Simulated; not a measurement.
G0W0 rungs for CaH2O2 (Portlandite).

The structure is trigonal, space group P-3m1 (No. 164). The conventional cell has a = 3.589 Å, b = 3.589 Å, c = 4.911 Å, α = 90.00°, β = 90.00°, γ = 120.00°. Nearest to Ca lie 6 O at 2.36 Å. Nearest to H lie 1 O at 0.97 Å. Nearest to O lie 1 H at 0.97 Å and 3 Ca at 2.36 Å. Farther neighbours and most contacts between anions are not listed.

```xyz
5
Lattice="3.5890 0.0000 0.0000 -1.7945 3.1082 0.0000 0.0000 0.0000 4.9110" Properties=species:S:1:pos:R:3 pbc="T T T"
Ca    0.0000    0.0000    0.0000
H     0.0000    2.0721    2.7980
H     1.7945    1.0361    2.1130
O     0.0000    2.0721    3.7729
O     1.7945    1.0361    1.1381
```

Geometry: measured cell, ions relaxed with PBEsol. The runs that relaxed it are not among those shown. PAW set soft_2, made with PBE.

Runs so far (start PBEsol, default PAW files, 6×6×4 mesh). Times are wall times on 1 × NVIDIA H100 80GB HBM3 (shared by 6 runs) with 3 threads of AMD EPYC 7R13 (Zen 3), shared host, good to a factor of about two.

| bands summed | cutoff (eV) | gap on the mesh (eV) | time |
| --- | --- | --- | --- |
| 69 | 60 | 6.343 | 18 s |
| 175 | 120 | 6.525 | 37 s |

Question: What should the next rung give, with 363 bands and screening to 200 eV, and where is the limit?

The error falls about as one over the bands when the cutoff rises with them. A line through the two highest rungs given predicts 6.587 eV; the run gave 6.698 eV, a miss of 0.111 eV, so the law fails here: the steps don't follow it yet. The two highest rungs put the limit near 6.858 eV, the pair below near 6.644 eV; neither can be trusted until a further rung is run.

Gaps are over the mesh's points; an edge off the mesh would be missed. Limits: not at the basis limit.

[Paths, hosts, dates, memory and timing lines, banners, echoed tables and standing remarks are left out of the program output.]

[Logs are printed without paths, hosts, clocks, repeated set-up lines and the standing remarks that a program may print on its own settings, such as how far it seeks lower states.]

[Runs of the session that timed out or met a known fault of the program may be left out.]

[Cells called generated may have been cut or substituted from an entry of the Crystallography Open Database or the Materials Project.]

[Hosts, paths, dates, database ids (printed as entryN), source tags and the programs' standing remarks are cut or masked in the printed files.]
